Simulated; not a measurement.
**CrSBr: which magnetic order is lowest**

Aim: find out whether CrSBr carries moments, and which collinear order costs least.

Main program and level: unnamed code; PBEsol with U = 3.5 eV on Cr d; plane-wave spin-polarised DFT, collinear, default PAW files, self-consistent single point.

**What experiment says.**

“A three-stage magnetic phase transition revealed in ultrahigh-quality van der Waals magnet CrSBr” (2022, arxiv:2203.09582) reports for CrSBr, orthorhombic layered van der Waals, by magnetization (vapor-solid grown single crystal, low temperature, field-polarised): moment (saturation moment per Cr, field along c) 2.75 μB [field-polarised saturation moment at low temperature, not the zero-field ordered local …].

Most raw output is cut from this account.

## (1) The structure

Symmetry: Pmmn, No. 59, orthorhombic system. Conventional cell: a = 3.540 Å, b = 4.755 Å, c = 8.394 Å, α = 90.00°, β = 90.00°, γ = 90.00°. Cr has 4 S at 2.39 to 2.42 Å and 2 Br at 2.51 Å nearest. S has 4 Cr at 2.39 to 2.42 Å nearest. Br has 2 Cr at 2.51 Å nearest. Farther neighbours and most contacts between anions are not listed.

## (2) Start 1: ferro ++

A self-consistent run from these starting moments shows which magnetic state they lead to.

All moments start parallel, the simplest order.

The input, input.yaml:

```yaml
crystal:
  lattice:
    - [3.54045614, 0.0, 0.0]
    - [0.0, 4.75547185, 0.0]
    - [0.0, 0.0, 8.39404235]
  atoms:
    - { symbol: Cr, position: [0.5, 0.0, 0.8787434], spin: 3.0 }
    - { symbol: Cr, position: [0.0, 0.5, 0.1212566], spin: 3.0 }
    - { symbol: S, position: [0.5, 0.5, 0.92950143] }
    - { symbol: S, position: [0.0, 0.0, 0.07049857] }
    - { symbol: Br, position: [0.0, 0.0, 0.66595786] }
    - { symbol: Br, position: [0.5, 0.5, 0.33404214] }
magnetization:
  spin_polarized: true
kpoints:
  mp_grid: { grid: [10, 8, 4] }
hamiltonian:
  xc: pbesol
  hubbard:
    sites: [{ species: Cr, l: d, u_eff: 3.5 }]
    projectors: ortho-atomic
scf:
  occupations: { method: fermi_dirac, width: 0.05 }
checkpoint:
  write: ground.run
  compress: false
  write_wavefunctions: false
  write_every: 100000
```

Launch:

```sh
dft run input.yaml --threads 4 --pin off --max-ram 8192MiB --backend cpu --events-out ev --progress --plain --runs-dir out
```

The job ended after 24 s (4 threads of Arm Neoverse V2, shared host; peak memory 1 GiB).

Site moment by atom:

| atom | site moment (μB) |
| --- | --- |
| Cr1 | 2.95 |
| Cr2 | 2.95 |
| S3 | -0.23 |
| S4 | -0.23 |
| Br5 | -0.07 |
| Br6 | -0.07 |

The run ends ferromagnetic, with moments up to 2.95 μB.

## (3) Order 2, typed as antiferro q=(1/2,0,0) +−+−

Wavevectors q are in fractions of the reciprocal vectors of the first cell as typed.

Now an order with opposed moments, at the same cutoff and smearing.

The shells start from the occupation matrices of the lowest run so far, in the hope that the orders share one orbital state.

The cell is doubled to 12 atoms to hold this order.

The input, input.yaml:

```yaml
crystal:
  lattice:
    - [7.08091228, 0.0, 0.0]
    - [0.0, 4.75547185, 0.0]
    - [0.0, 0.0, 8.39404235]
  atoms:
    - { symbol: Cr, position: [0.25, 0.0, 0.8787434], spin: 3.0 }
    - { symbol: Cr, position: [0.75, 0.0, 0.8787434], spin: -3.0 }
    - { symbol: Cr, position: [0.0, 0.5, 0.1212566], spin: 3.0 }
    - { symbol: Cr, position: [0.5, 0.5, 0.1212566], spin: -3.0 }
    - { symbol: S, position: [0.25, 0.5, 0.92950143] }
    - { symbol: S, position: [0.75, 0.5, 0.92950143] }
    - { symbol: S, position: [0.0, 0.0, 0.07049857] }
    - { symbol: S, position: [0.5, 0.0, 0.07049857] }
    - { symbol: Br, position: [0.0, 0.0, 0.66595786] }
    - { symbol: Br, position: [0.5, 0.0, 0.66595786] }
    - { symbol: Br, position: [0.25, 0.5, 0.33404214] }
    - { symbol: Br, position: [0.75, 0.5, 0.33404214] }
magnetization:
  spin_polarized: true
kpoints:
  mp_grid: { grid: [5, 8, 4] }
hamiltonian:
  xc: pbesol
  hubbard:
    occupation_matrices:
      a0_more:
        matrix:
          - [0.8644, 0.0, 0.0, -0.2072, 0.0]
          - [0.0, 0.5448, 0.0, 0.0, 0.0]
          - [0.0, 0.0, 0.9799, 0.0, 0.0]
          - [-0.2072, 0.0, 0.0, 0.6346, 0.0]
          - [0.0, 0.0, 0.0, 0.0, 0.9869]
      a0_less:
        matrix:
          - [0.1038, 0.0, 0.0, 0.076, 0.0]
          - [0.0, 0.2525, 0.0, 0.0, 0.0]
          - [0.0, 0.0, 0.0622, 0.0, 0.0]
          - [0.076, 0.0, 0.0, 0.2008, 0.0]
          - [0.0, 0.0, 0.0, 0.0, 0.0627]
      a1_more:
        matrix:
          - [0.8644, 0.0, 0.0, -0.2072, 0.0]
          - [0.0, 0.5448, 0.0, 0.0, 0.0]
          - [0.0, 0.0, 0.9799, 0.0, 0.0]
          - [-0.2072, 0.0, 0.0, 0.6346, 0.0]
          - [0.0, 0.0, 0.0, 0.0, 0.9869]
      a1_less:
        matrix:
          - [0.1038, 0.0, 0.0, 0.076, 0.0]
          - [0.0, 0.2525, 0.0, 0.0, 0.0]
          - [0.0, 0.0, 0.0622, 0.0, 0.0]
          - [0.076, 0.0, 0.0, 0.2008, 0.0]
          - [0.0, 0.0, 0.0, 0.0, 0.0627]
    sites:
      - { site: 0, l: d, u_eff: 3.5, starting_ns: [{ spin: up, occupation_matrix: a0_more }, { spin: down, occupation_matrix: a0_less }] }
      - { site: 1, l: d, u_eff: 3.5, starting_ns: [{ spin: up, occupation_matrix: a0_less }, { spin: down, occupation_matrix: a0_more }] }
      - { site: 2, l: d, u_eff: 3.5, starting_ns: [{ spin: up, occupation_matrix: a1_more }, { spin: down, occupation_matrix: a1_less }] }
      - { site: 3, l: d, u_eff: 3.5, starting_ns: [{ spin: up, occupation_matrix: a1_less }, { spin: down, occupation_matrix: a1_more }] }
    projectors: ortho-atomic
scf:
  occupations: { method: fermi_dirac, width: 0.05 }
  lower_state_search: "off"
checkpoint:
  write: ground.run
  compress: false
  write_wavefunctions: false
  write_every: 100000
```

Elapsed: 33 s, on 4 threads; peak memory 2 GiB.

Site moment by atom:

```csv
atom,site moment (μB)
Cr1,2.89
Cr2,-2.89
Cr3,2.89
Cr4,-2.89
S5,-0.09
S6,0.09
S7,-0.09
S8,0.09
Br9,0.00
Br10,0.00
Br11,0.00
Br12,0.00
```

The run ends antiferromagnetic, with moments up to 2.89 μB, 21.5 meV an atom above the first run in free energy.

## (4) Run 3 (antiferro +−)

The density is converged from the given moments; the state reached depends on that start.

The shells start from the occupation matrices of the lowest run so far, in the hope that the orders share one orbital state.

The input, input.yaml:

```yaml
crystal:
  lattice:
    - [3.54045614, 0.0, 0.0]
    - [0.0, 4.75547185, 0.0]
    - [0.0, 0.0, 8.39404235]
  atoms:
    - { symbol: Cr, position: [0.5, 0.0, 0.8787434], spin: 3.0 }
    - { symbol: Cr, position: [0.0, 0.5, 0.1212566], spin: -3.0 }
    - { symbol: S, position: [0.5, 0.5, 0.92950143] }
    - { symbol: S, position: [0.0, 0.0, 0.07049857] }
    - { symbol: Br, position: [0.0, 0.0, 0.66595786] }
    - { symbol: Br, position: [0.5, 0.5, 0.33404214] }
magnetization:
  spin_polarized: true
kpoints:
  mp_grid: { grid: [10, 8, 4] }
hamiltonian:
  xc: pbesol
  hubbard:
    occupation_matrices:
      a0_more:
        matrix:
          - [0.8644, 0.0, 0.0, -0.2072, 0.0]
          - [0.0, 0.5448, 0.0, 0.0, 0.0]
          - [0.0, 0.0, 0.9799, 0.0, 0.0]
          - [-0.2072, 0.0, 0.0, 0.6346, 0.0]
          - [0.0, 0.0, 0.0, 0.0, 0.9869]
      a0_less:
        matrix:
          - [0.1038, 0.0, 0.0, 0.076, 0.0]
          - [0.0, 0.2525, 0.0, 0.0, 0.0]
          - [0.0, 0.0, 0.0622, 0.0, 0.0]
          - [0.076, 0.0, 0.0, 0.2008, 0.0]
          - [0.0, 0.0, 0.0, 0.0, 0.0627]
      a1_more:
        matrix:
          - [0.8644, 0.0, 0.0, -0.2072, 0.0]
          - [0.0, 0.5448, 0.0, 0.0, 0.0]
          - [0.0, 0.0, 0.9799, 0.0, 0.0]
          - [-0.2072, 0.0, 0.0, 0.6346, 0.0]
          - [0.0, 0.0, 0.0, 0.0, 0.9869]
      a1_less:
        matrix:
          - [0.1038, 0.0, 0.0, 0.076, 0.0]
          - [0.0, 0.2525, 0.0, 0.0, 0.0]
          - [0.0, 0.0, 0.0622, 0.0, 0.0]
          - [0.076, 0.0, 0.0, 0.2008, 0.0]
          - [0.0, 0.0, 0.0, 0.0, 0.0627]
    sites:
      - { site: 0, l: d, u_eff: 3.5, starting_ns: [{ spin: up, occupation_matrix: a0_more }, { spin: down, occupation_matrix: a0_less }] }
      - { site: 1, l: d, u_eff: 3.5, starting_ns: [{ spin: up, occupation_matrix: a1_less }, { spin: down, occupation_matrix: a1_more }] }
    projectors: ortho-atomic
scf:
  occupations: { method: fermi_dirac, width: 0.05 }
  lower_state_search: "off"
checkpoint:
  write: ground.run
  compress: false
  write_wavefunctions: false
  write_every: 100000
```

The job ended after 40 s (4 threads; peak memory 1 GiB).

Site moment by atom:

```
atom  site moment (μB)
 Cr1              2.90
 Cr2             -2.90
  S3              0.04
  S4             -0.04
 Br5             -0.06
 Br6              0.06
```

The run ends antiferromagnetic, with moments up to 2.90 μB, 21.9 meV an atom above the first run in free energy.

## (5) Run 4 (antiferro q=(0,1/2,0) +−+−)

The shells start from the occupation matrices of the lowest run so far, in the hope that the orders share one orbital state.

The cell is doubled to 12 atoms to hold this order.

Changes to input.yaml since step 4:

```diff
@@ -3,3 +3,3 @@
     - [3.54045614, 0.0, 0.0]
-    - [0.0, 4.75547185, 0.0]
+    - [0.0, 9.5109437, 0.0]
     - [0.0, 0.0, 8.39404235]
@@ -7,7 +7,13 @@
     - { symbol: Cr, position: [0.5, 0.0, 0.8787434], spin: 3.0 }
-    - { symbol: Cr, position: [0.0, 0.5, 0.1212566], spin: -3.0 }
-    - { symbol: S, position: [0.5, 0.5, 0.92950143] }
+    - { symbol: Cr, position: [0.5, 0.5, 0.8787434], spin: -3.0 }
+    - { symbol: Cr, position: [0.0, 0.25, 0.1212566], spin: 3.0 }
+    - { symbol: Cr, position: [0.0, 0.75, 0.1212566], spin: -3.0 }
+    - { symbol: S, position: [0.5, 0.25, 0.92950143] }
+    - { symbol: S, position: [0.5, 0.75, 0.92950143] }
     - { symbol: S, position: [0.0, 0.0, 0.07049857] }
+    - { symbol: S, position: [0.0, 0.5, 0.07049857] }
     - { symbol: Br, position: [0.0, 0.0, 0.66595786] }
-    - { symbol: Br, position: [0.5, 0.5, 0.33404214] }
+    - { symbol: Br, position: [0.0, 0.5, 0.66595786] }
+    - { symbol: Br, position: [0.5, 0.25, 0.33404214] }
+    - { symbol: Br, position: [0.5, 0.75, 0.33404214] }
 magnetization:
@@ -15,3 +21,3 @@
 kpoints:
-  mp_grid: { grid: [10, 8, 4] }
+  mp_grid: { grid: [10, 4, 4] }
 hamiltonian:
@@ -50,3 +56,5 @@
       - { site: 0, l: d, u_eff: 3.5, starting_ns: [{ spin: up, occupation_matrix: a0_more }, { spin: down, occupation_matrix: a0_less }] }
-      - { site: 1, l: d, u_eff: 3.5, starting_ns: [{ spin: up, occupation_matrix: a1_less }, { spin: down, occupation_matrix: a1_more }] }
+      - { site: 1, l: d, u_eff: 3.5, starting_ns: [{ spin: up, occupation_matrix: a0_less }, { spin: down, occupation_matrix: a0_more }] }
+      - { site: 2, l: d, u_eff: 3.5, starting_ns: [{ spin: up, occupation_matrix: a1_more }, { spin: down, occupation_matrix: a1_less }] }
+      - { site: 3, l: d, u_eff: 3.5, starting_ns: [{ spin: up, occupation_matrix: a1_less }, { spin: down, occupation_matrix: a1_more }] }
     projectors: ortho-atomic
```

Run time: 32 s. Hardware: 4 threads; peak memory 2.1 GiB.

The run ends antiferromagnetic, with moments up to 2.94 μB, 14.1 meV an atom above the first run in free energy.

## (6) Order 5, typed as antiferro q=(1/2,1/2,0) +−+−

The shells start from the occupation matrices of the lowest run so far, in the hope that the orders share one orbital state.

The cell is doubled to 12 atoms to hold this order.

This run holds the same structure in another cell (a 3.540 → 7.081 Å, b 9.511 → 5.929 Å, γ 90.0 → 53.3°).

input.yaml, the sections that differ from step 5:

```yaml
crystal:
  lattice:
    - [7.08091228, 0.0, 0.0]
    - [3.54045614, 4.75547185, 0.0]
    - [0.0, 0.0, 8.39404235]
  atoms:
    - { symbol: Cr, position: [0.25, 0.0, 0.8787434], spin: 3.0 }
    - { symbol: Cr, position: [0.75, 0.0, 0.8787434], spin: -3.0 }
    - { symbol: Cr, position: [0.75, 0.5, 0.1212566], spin: 3.0 }
    - { symbol: Cr, position: [0.25, 0.5, 0.1212566], spin: -3.0 }
    - { symbol: S, position: [0.0, 0.5, 0.92950143] }
    - { symbol: S, position: [0.5, 0.5, 0.92950143] }
    - { symbol: S, position: [0.0, 0.0, 0.07049857] }
    - { symbol: S, position: [0.5, 0.0, 0.07049857] }
    - { symbol: Br, position: [0.0, 0.0, 0.66595786] }
    - { symbol: Br, position: [0.5, 0.0, 0.66595786] }
    - { symbol: Br, position: [0.0, 0.5, 0.33404214] }
    - { symbol: Br, position: [0.5, 0.5, 0.33404214] }
kpoints:
  mp_grid: { grid: [6, 7, 4] }
# magnetization, hamiltonian, scf, checkpoint: as in step 5
```

Elapsed: 36 s, on 4 threads; peak memory 2.3 GiB.

The run ends antiferromagnetic, with moments up to 2.90 μB, 24.7 meV an atom above the first run in free energy.

## (7) The states side by side

Lowest of the starts tried; no proof of the ground state. Ranking, by row:

```
                 typed order        final state  order kept  energy over the lowest (meV an atom)  energy (meV a magnetic atom)  largest moment (μB)  net moment (μB a cell)  atoms
                    ferro ++      ferromagnetic         yes                                     0                             0                2.949                       6      6
  antiferro q=(0,1/2,0) +-+-  antiferromagnetic         yes                                 14.12                         42.35                2.942                       0     12
  antiferro q=(1/2,0,0) +-+-  antiferromagnetic         yes                                 21.48                         64.45                2.888                       0     12
                antiferro +-  antiferromagnetic         yes                                 21.89                         65.68                2.898                       0      6
antiferro q=(1/2,1/2,0) +-+-  antiferromagnetic         yes                                 24.71                         74.12                2.903                       0     12
```

## (8) Do the couplings give these energies?

Couplings from a run on the lowest state (constrained moments), the nearest shells, then any above a tenth of the largest J:

```
 pair  distance (Å)  mean J (meV)  range within the shell (meV)
Cr–Cr          3.54          8.56                             0
Cr–Cr          3.60          7.75                             0
Cr–Cr          4.76          2.87                             0
Cr–Cr          5.93        -0.167                             0
Cr–Cr          6.16        0.0567                             0
Cr–Cr          7.02        0.0299                             0
Cr–Cr          7.08        -0.694                             0
Cr–Cr          7.63         0.533                             0
```

With E = −Σ J e·e over ordered pairs, summed pair by pair out to 11.94 Å, the orders cost (meV a magnetic atom):

```
                 typed order  self-consistent  from the couplings
                    ferro ++              0.0                 0.0
  antiferro q=(0,1/2,0) +-+-             42.4                43.6
  antiferro q=(1/2,0,0) +-+-             64.4                66.5
                antiferro +-             65.7                66.8
antiferro q=(1/2,1/2,0) +-+-             74.1                79.4
```

## (9) Outcome

```json
{"lowest state found": "ferromagnetic (typed ferro ++)", "largest site moment in that state": "2.95 μB", "net moment a cell in that state": "6 μB", "next state": "antiferromagnetic, 42.4 meV a magnetic atom higher"}
```

Of the runs that finished, the ferromagnetic state from the start «ferro ++» lies lowest, with moments up to 2.95 μB, 42 meV a magnetic atom below the next, an antiferromagnetic state. The moments on Cr change by no more than 3 % between the orders, so they keep their size. The couplings rank the orders as the self-consistent runs do; the largest miss is 5.23 meV, on an order at 74.1 meV.

**Limits.** The k meshes of the cells are not all equivalent, which blurs small differences. Only 5 distinct end states were reached, which is no proof of the ground state: further patterns and wavevectors are not in the ranking. Computed site moments are spin alone, and a bulk measurement is set against the net moment of the parallel state; measured ones hold the orbital part as well. The cell is a computed entry of a database, at its computed volume; whether it is the phase that this substance takes at low temperature was not checked, so the results belong to this structure alone.

Comparison with the measured values:

| quantity | measured | PBEsol with U = 3.5 eV on Cr d |
| --- | --- | --- |
| moment (net of the parallel state, a Cr) (μB) | 2.75 | 3.00 (+9.1 %) |

Measured values from arxiv:2203.09582 (2022).

How well it matches: The moment is off by +9.1 %. No cell relaxation is part of this session.

[Logs and program files are shortened in this print: banners, set-up blocks, solver, clock and traceback lines can be left out without a mark of their own.]

[Logs are printed without paths, hosts, clocks, repeated set-up lines and the standing remarks that a program may print on its own settings, such as how far it seeks lower states.]

[Hosts, paths, dates, database ids (printed as entryN), source tags and the programs' standing remarks are cut or masked in the printed files.]

[Where a cell is said to come from a database of computed structures, the database is the Materials Project.]
